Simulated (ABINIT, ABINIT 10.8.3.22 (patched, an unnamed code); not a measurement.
# CsI (Pm-3m): G0W0 on several meshes in ABINIT

Wanted: mesh dependence and cost of G0W0 for CsI (Pm-3m).

Main program and level: ABINIT 10.8.3.22 (patched build); LDA and many-body steps on it, plane waves.

**1. Starting point**

It takes space group Pm-3m (No. 221, cubic). The conventional cell has a = 4.567 Å, b = 4.567 Å, c = 4.567 Å, α = 90.00°, β = 90.00°, γ = 90.00°. Nearest to Cs lie 8 I at 3.95 Å. I has 8 Cs at 3.95 Å nearest. Farther neighbours and most contacts between anions are not listed.

As a file:

```cif
data_structure
_symmetry_space_group_name_H-M 'P 1'
_symmetry_Int_Tables_number 1
_cell_length_a 4.5667
_cell_length_b 4.5667
_cell_length_c 4.5667
_cell_angle_alpha 90.000
_cell_angle_beta 90.000
_cell_angle_gamma 90.000
_cell_volume 95.24
loop_
_atom_site_label
_atom_site_type_symbol
_atom_site_fract_x
_atom_site_fract_y
_atom_site_fract_z
_atom_site_occupancy
Cs1 Cs 0.00000 0.00000 0.00000 1
I2 I 0.50000 0.50000 0.50000 1
```

The cell and positions come from the Crystallography Open Database and are kept as given unless a step says otherwise. Spin-orbit coupling is left out unless a step names it.

**2. Empty states on the mesh, 2×2×2 mesh, 178 bands**

This step: ABINIT 10.8.3.22 (patched build); DFT, LDA, plane waves, norm-conserving pseudopotentials.

The sums over transitions need many empty states on a uniform mesh; this step solves for them.

run.abi

```
acell 3*1.0 Angstrom
rprim 
  4.566700000000 0.000000000000 0.000000000000
  0.000000000000 4.566700000000 0.000000000000
  0.000000000000 0.000000000000 4.566700000000
ntypat 2
znucl 55 53
natom 2
typat 1 2
xred 
  0.000000000000 0.000000000000 0.000000000000
  0.500000000000 0.500000000000 0.500000000000
pp_dirpath "pseudos"
pseudos "Cs.upf, I.upf"
ecut 31
ngkpt 2 2 2
nshiftk 1
shiftk 0 0 0
kptopt 1
chksymbreak 0
iscf -2
irdden 1
istwfk *1
nband 178
nbdbuf 16
tolwfr 1e-09
nstep 60
prtvol 0
indata_prefix "in"
outdata_prefix "out"
tmpdata_prefix "tmp"
```

Run with:

```sh
abinit run.abi > log
```

Numbers of over 12 decimals in the logs are rounded to 6 here.

The log of the run:

```text
.Version 10.8.3.22 of ABINIT. v10.8.2 released Aug 2026.

 Symmetries : space group Pm -3 m (#221); Bravais cP (primitive cubic)
[... echo of the input left out ...]
== DATASET  1 ==================================================================
-   mpi_nproc: 1, omp_nthreads: -1 (-1 if OMP is not activated)

--- !DatasetInfo
iteration_state: {dtset: 1, }
dimensions: {natom: 2, nkpt: 4, mband: 178, nsppol: 1, nspinor: 1, nspden: 1, mpw: 5400, }
cutoff_energies: {ecut:  31.0, pawecutdg:  -1.0, }
[...]
2.68706    2.68706    2.68706    2.72867    2.72867    2.72867    2.73303    2.73303
   2.74243    2.77206    2.77206    2.78217    2.78217    2.78217    2.81595    2.81595
   2.81596    2.88314
 prteigrs : prtvol=0 or 1, do not print more k-points.

== END DATASET(S) ==============================================================
================================================================================

 -outvars: echo values of variables after computation  --------
            nband         178
             nkpt           4
          spgroup         221
 [... the other variables as echoed above ...]

 Calculation completed.
```

Elapsed: 2.3 min, on 1 MPI rank of Arm Neoverse V1, shared host; peak memory 0.14 GiB.

This step gave:

| Property | Result |
| --- | --- |
| gap | 3.524 eV |
| k of the valence top | 0.5, 0.5, 0 |
| k of the conduction bottom | 0, 0, 0 |
| least direct gap | 3.612 eV |
| k points computed | 4 |
| lowest point of the top converged band, above the valence top | 71.8971 eV |

On this mesh the gap is 3.524 eV.

The density comes from a self-consistent run that is not shown.

**3. Screening, 2×2×2 mesh, 71 bands, screening to 114.3 eV**

The RPA dielectric matrix is built and inverted for each q.

This step: RPA screening on LDA, plane waves, norm-conserving pseudopotentials.

run.abi, as its differences from that of step 2:

```diff
@@ -20,10 +20,11 @@
 chksymbreak 0
-iscf -2
-irdden 1
 istwfk *1
-nband 178
-nbdbuf 16
-tolwfr 1e-09
-nstep 60
-prtvol 0
+occopt 1
+irdwfk 1
+optdriver 3
+nband 71
+ecuteps 4.2
+inclvkb 2
+awtr 1
+symchi 1
 indata_prefix "in"
```

Run with:

```sh
abinit run.abi > log
```

The log of the run:

```text
.Version 10.8.3.22 of ABINIT. v10.8.2 released Aug 2026.

 Symmetries : space group Pm -3 m (#221); Bravais cP (primitive cubic)
[... echo of the input left out ...]
== DATASET  1 ==================================================================
-   mpi_nproc: 1, omp_nthreads: -1 (-1 if OMP is not activated)

--- !DatasetInfo
iteration_state: {dtset: 1, }
dimensions: {natom: 2, nkpt: 4, mband: 71, nsppol: 1, nspinor: 1, nspden: 1, mpw: 5400, }
cutoff_energies: {ecut:  31.0, pawecutdg:  -1.0, }
electrons: {nelect:   1.60000000E+01, charge:   0.00000000E+00, occopt:   1.00000000E+00, tsmear:   1.00000000E-02, }

 SCREENING: Calculation of the susceptibility and dielectric matrices

 Based on a program developped by R.W. Godby, V. Olevano, G. Onida, and L. Reining.
 Incorporated in ABINIT by V. Olevano, G.-M. Rignanese, and M. Torrent.
.Using double precision arithmetic ; gwpc =  8

[... cell and pseudopotentials left out ...]
--------------------------------------------------------------------------------

 ==== K-mesh for the wavefunctions ====
 Number of points in the irreducible wedge :     4
[... list of points left out ...]
 Together with 48 symmetry operations and time-reversal symmetry
 yields     8 points in the full Brillouin Zone.

 ==== Q-mesh for the screening function ====
 Number of points in the irreducible wedge :     4
[... list of points left out ...]
 Together with 48 symmetry operations and time-reversal symmetry
 yields     8 points in the full Brillouin Zone.

 setmesh: FFT mesh size selected  =    30x   30x   30
          total number of points  =        27000

 vcoul_init : cutoff-mode = AUXILIARY_FUNCTION
 q-points for optical limit:   1
     1)      0.000010    0.000020    0.000030

- screening: taking advantage of time-reversal symmetry
- Maximum band index for partially occupied states nbvw = 8
- Remaining bands to be divided among processors   nbcw = 63
- Number of bands treated by each node ~63

 Number of electrons calculated from density =   16.0000; Expected =   16.0000
 average of density, n =  0.024895
 r_s =    2.1245
 omega_plasma =   15.2200 [eV]

 calculating chi0 at frequencies [eV] :
  1    0.000000E+00    0.000000E+00
  2    0.000000E+00    1.521996E+01

--------------------------------------------------------------------------------
  q-point number  1        q = ( 0.000000, 0.000000, 0.000000) [r.l.u.]
--------------------------------------------------------------------------------
[... chi0 elements left out ...]
 For q-point:  0.000010 0.000020 0.000030
  dielectric constant =   4.1961
  dielectric constant without local fields =   5.0159

  Average fulfillment of the sum rule on Im[epsilon] for q-point    1 :     77.36  [%]
[... wings left out ...]
  q-point number  2        q = ( 0.500000, 0.000000, 0.000000) [r.l.u.]
--------------------------------------------------------------------------------
[... chi0 elements left out ...]
  Average fulfillment of the sum rule on Im[epsilon] for q-point    2 :     89.29  [%]

 [... 2 further q-points ...]
```

The job ended after 11 s (1 MPI rank; peak memory 0.23 GiB).

This step gave:

```
ε∞ with local fields, on this mesh, along the program's q direction : 4.196
the same without local fields                                       : 5.016
plasma frequency                                                    : 15.22 eV
plane waves in the screening matrix                                 : 251
```

Local fields lower ε∞ by 16 %. On a Γ-centred mesh this coarse the value itself is usually too large, while a short band sum pulls it down.

**4. 2×2×2**

The self-energy is evaluated for the states that the input lists, and the levels follow from it, in one-shot runs by the linearised quasiparticle equation.

This step: G0W0 on LDA, plane waves, norm-conserving pseudopotentials.

run.abi, as its differences from that of step 3:

```diff
@@ -23,8 +23,17 @@
 irdwfk 1
-optdriver 3
+optdriver 4
 nband 71
+gwcalctyp 0
+ecutsigx 31
+symsigma 1
+nkptgw 2
+kptgw 
+  0.5000000000 0.5000000000 0.0000000000
+  0.0000000000 0.0000000000 0.0000000000
+bdgw 
+  6 10
+  6 11
 ecuteps 4.2
-inclvkb 2
-awtr 1
-symchi 1
+irdscr 1
+ppmodel 1
 indata_prefix "in"
```

Run with:

```sh
abinit run.abi > log
```

The log of the run:

```text
.Version 10.8.3.22 of ABINIT. v10.8.2 released Aug 2026.

 Symmetries : space group Pm -3 m (#221); Bravais cP (primitive cubic)
[... echo of the input left out ...]
== DATASET  1 ==================================================================
-   mpi_nproc: 1, omp_nthreads: -1 (-1 if OMP is not activated)

--- !DatasetInfo
iteration_state: {dtset: 1, }
dimensions: {natom: 2, nkpt: 4, mband: 71, nsppol: 1, nspinor: 1, nspden: 1, mpw: 5400, }
cutoff_energies: {ecut:  31.0, pawecutdg:  -1.0, }
electrons: {nelect:   1.60000000E+01, charge:   0.00000000E+00, occopt:   1.00000000E+00, tsmear:   1.00000000E-02, }

 SIGMA: Calculation of the GW corrections

 Based on a program developped by R.W. Godby, V. Olevano, G. Onida, and L. Reining.
 Incorporated in ABINIT by V. Olevano, G.-M. Rignanese, and M. Torrent.
.Using double precision arithmetic ; gwpc =  8

[... cell and pseudopotentials left out ...]
--------------------------------------------------------------------------------

 ==== K-mesh for the wavefunctions ====
 Number of points in the irreducible wedge :     4
[... list of points left out ...]
 Together with 48 symmetry operations and time-reversal symmetry
 yields     8 points in the full Brillouin Zone.

 ==== Q-mesh for screening function ====
 Number of points in the irreducible wedge :     4
[... list of points left out ...]
 Together with 48 symmetry operations and time-reversal symmetry
 yields     8 points in the full Brillouin Zone.

 vcoul_init : cutoff-mode = AUXILIARY_FUNCTION
 q-points for optical limit:   1
     1)      0.000010    0.000020    0.000030
 setmesh: FFT mesh size selected  =    45x   45x   45
          total number of points  =        91125

 Number of electrons calculated from density =   16.0000; Expected =   16.0000
 average of density, n =  0.024895
 r_s =    2.1245
 omega_plasma =   15.2200 [eV]

 === KS Band Gaps ===
  >>>> For spin  1
   Minimum direct gap =   3.6119 [eV], located at k-point      :   0.0000  0.0000  0.0000
   Fundamental gap    =   3.5238 [eV], Top of valence bands at :   0.5000  0.5000  0.0000
                                       Bottom of conduction at :   0.0000  0.0000  0.0000
 SIGMA fundamental parameters:
 PLASMON POLE MODEL  1
 number of plane-waves for SigmaX                 5257
 number of plane-waves for SigmaC and W            251
 number of plane-waves for wavefunctions          5257
 number of bands                                    71
 number of independent spin polarizations            1
 number of spinorial components                      1
 number of k-points in IBZ                           4
 number of q-points in IBZ                           4
 number of symmetry operations                      48
 number of k-points in BZ                            8
 number of q-points in BZ                            8
 number of frequencies for dSigma/dE                 9
 frequency step for dSigma/dE [eV]                0.25
 number of omega for Sigma on real axis              0
 max omega for Sigma on real axis  [eV]           0.00
 zcut for avoiding poles [eV]                     0.10

 EPSILON^-1 parameters (SCR file):
 dimension of the eps^-1 matrix on file            251
 dimension of the eps^-1 matrix used               251
 number of plane-waves for wavefunctions          5257
 number of bands                                    71
 number of q-points in IBZ                           4
 number of frequencies                               2
 number of real frequencies                          1
 number of imag frequencies                          1

 matrix elements of self-energy operator (all in [eV])

 Perturbative Calculation

--- !SelfEnergy_ee
iteration_state: {dtset: 1, }
kpoint     : [   0.500,    0.500,    0.000, ]
spin       : 1
KS_gap     :    4.002
QP_gap     :    5.771
Delta_QP_KS:    1.769
data: !SigmaeeData |
     Band     E0 <VxcDFT>   SigX SigC(E0)      Z dSigC/dE  Sig(E)    E-E0       E
        6   0.350 -10.663 -13.698   1.959   0.800  -0.250 -11.524  -0.860  -0.510
        7   0.350 -10.663 -13.698   1.959   0.800  -0.250 -11.524  -0.860  -0.510
        8   1.222 -11.107 -14.121   2.022   0.800  -0.250 -11.901  -0.793   0.428
        9   5.224  -7.252  -2.994  -3.086   0.833  -0.201  -6.276   0.975   6.199
       10   5.954  -7.778  -3.378  -3.080   0.833  -0.201  -6.679   1.099   7.054

--- !SelfEnergy_ee
iteration_state: {dtset: 1, }
kpoint     : [   0.000,    0.000,    0.000, ]
spin       : 1
KS_gap     :    3.612
QP_gap     :    5.452
Delta_QP_KS:    1.840
data: !SigmaeeData |
     Band     E0 <VxcDFT>   SigX SigC(E0)      Z dSigC/dE  Sig(E)    E-E0       E
        6   1.133 -11.097 -14.092   1.998   0.801  -0.249 -11.895  -0.797   0.336
        7   1.133 -11.097 -14.092   1.998   0.801  -0.249 -11.895  -0.797   0.336
        8   1.133 -11.097 -14.092   1.998   0.801  -0.249 -11.895  -0.797   0.336
        9   4.745  -7.332  -2.931  -3.155   0.836  -0.196  -6.290   1.043   5.788
       10   5.209  -7.250  -3.012  -3.063   0.831  -0.203  -6.273   0.977   6.186
       11   5.209  -7.250  -3.012  -3.063   0.831  -0.203  -6.273   0.977   6.186

== END DATASET(S) ==============================================================
================================================================================

 -outvars: echo values of variables after computation  --------
           etotal      0.0000000000E+00
            nband          71
             nkpt           4
          spgroup         221
 [... the other variables as echoed above ...]

 Calculation completed.
```

Run time: 15 s. Hardware: 1 MPI rank; peak memory 0.24 GiB.

This step gave:

```
G0W0 gap on the points computed              : 5.36 eV
starting gap on the mesh                     : 3.524 eV
k of the valence top                         : 0.5, 0.5, 0
k of the conduction bottom                   : 0, 0, 0
Z at the valence top                         : 0.8
Z at the conduction bottom                   : 0.836
least direct G0W0 gap on the computed points : 5.452 eV
```

The gap on the mesh goes from 3.52 eV to 5.36 eV, a correction of +1.84 eV.

**5. Empty states on the mesh, 4×4×4 mesh, 77 bands**

This step: DFT, LDA, plane waves, norm-conserving pseudopotentials.

run.abi, as its differences from that of step 4:

```diff
@@ -15,3 +15,3 @@
 ecut 31
-ngkpt 2 2 2
+ngkpt 4 4 4
 nshiftk 1
@@ -20,20 +20,10 @@
 chksymbreak 0
+iscf -2
+irdden 1
 istwfk *1
-occopt 1
-irdwfk 1
-optdriver 4
-nband 71
-gwcalctyp 0
-ecutsigx 31
-symsigma 1
-nkptgw 2
-kptgw 
-  0.5000000000 0.5000000000 0.0000000000
-  0.0000000000 0.0000000000 0.0000000000
-bdgw 
-  6 10
-  6 11
-ecuteps 4.2
-irdscr 1
-ppmodel 1
+nband 77
+nbdbuf 6
+tolwfr 1e-09
+nstep 60
+prtvol 0
 indata_prefix "in"
```

Run with:

```sh
abinit run.abi > log
```

The log of the run:

```text
.Version 10.8.3.22 of ABINIT. v10.8.2 released Aug 2026.

 Symmetries : space group Pm -3 m (#221); Bravais cP (primitive cubic)
[... echo of the input left out ...]
== DATASET  1 ==================================================================
-   mpi_nproc: 1, omp_nthreads: -1 (-1 if OMP is not activated)

--- !DatasetInfo
iteration_state: {dtset: 1, }
dimensions: {natom: 2, nkpt: 10, mband: 77, nsppol: 1, nspinor: 1, nspden: 1, mpw: 5400, }
cutoff_energies: {ecut:  31.0, pawecutdg:  -1.0, }
[...]
1.21049    1.21049    1.23149    1.23149    1.23149    1.25719    1.25719    1.30761
   1.30761    1.30761    1.31971    1.31971    1.31971    1.32429    1.35061    1.43760
   1.43760    1.46820    1.46836    1.46849    1.48482
 prteigrs : prtvol=0 or 1, do not print more k-points.

== END DATASET(S) ==============================================================
================================================================================

 -outvars: echo values of variables after computation  --------
            nband          77
             nkpt          10
          spgroup         221
 [... the other variables as echoed above ...]

 Calculation completed.
```

Elapsed: 1.8 min, on 1 MPI rank; peak memory 0.13 GiB.

Numbers from this step:

```
gap                                                           : 3.524 eV
k of the valence top                                          : 0.5, 0.5, 0
k of the conduction bottom                                    : 0, 0, 0
least direct gap                                              : 3.612 eV
k points computed                                             : 10
lowest point of the top converged band, above the valence top : 35.53 eV
```

On this mesh the gap is 3.524 eV.

[end of part 1 of 2]

[Paths, hosts, dates, memory and timing lines, banners, echoed tables and standing remarks are left out of the program output.]

[Logs are printed without paths, hosts, clocks, repeated set-up lines and the standing remarks that a program may print on its own settings, such as how far it seeks lower states.]

[Runs of the session that timed out or met a known fault of the program may be left out.]

[Hosts, paths, dates, database ids (printed as entryN), source tags and the programs' standing remarks are cut or masked in the printed files.]

[G0W0 gaps are taken among the corrected bands and points alone; a level outside them can change the order at an edge.]

[Where the unnamed code stands beside ABINIT at settings called matched, ABINIT's density can come from a denser mesh and the files from another edition; pairs whose starting gaps differed by over 0.03 eV were left out, so agreement reads better than it is.]
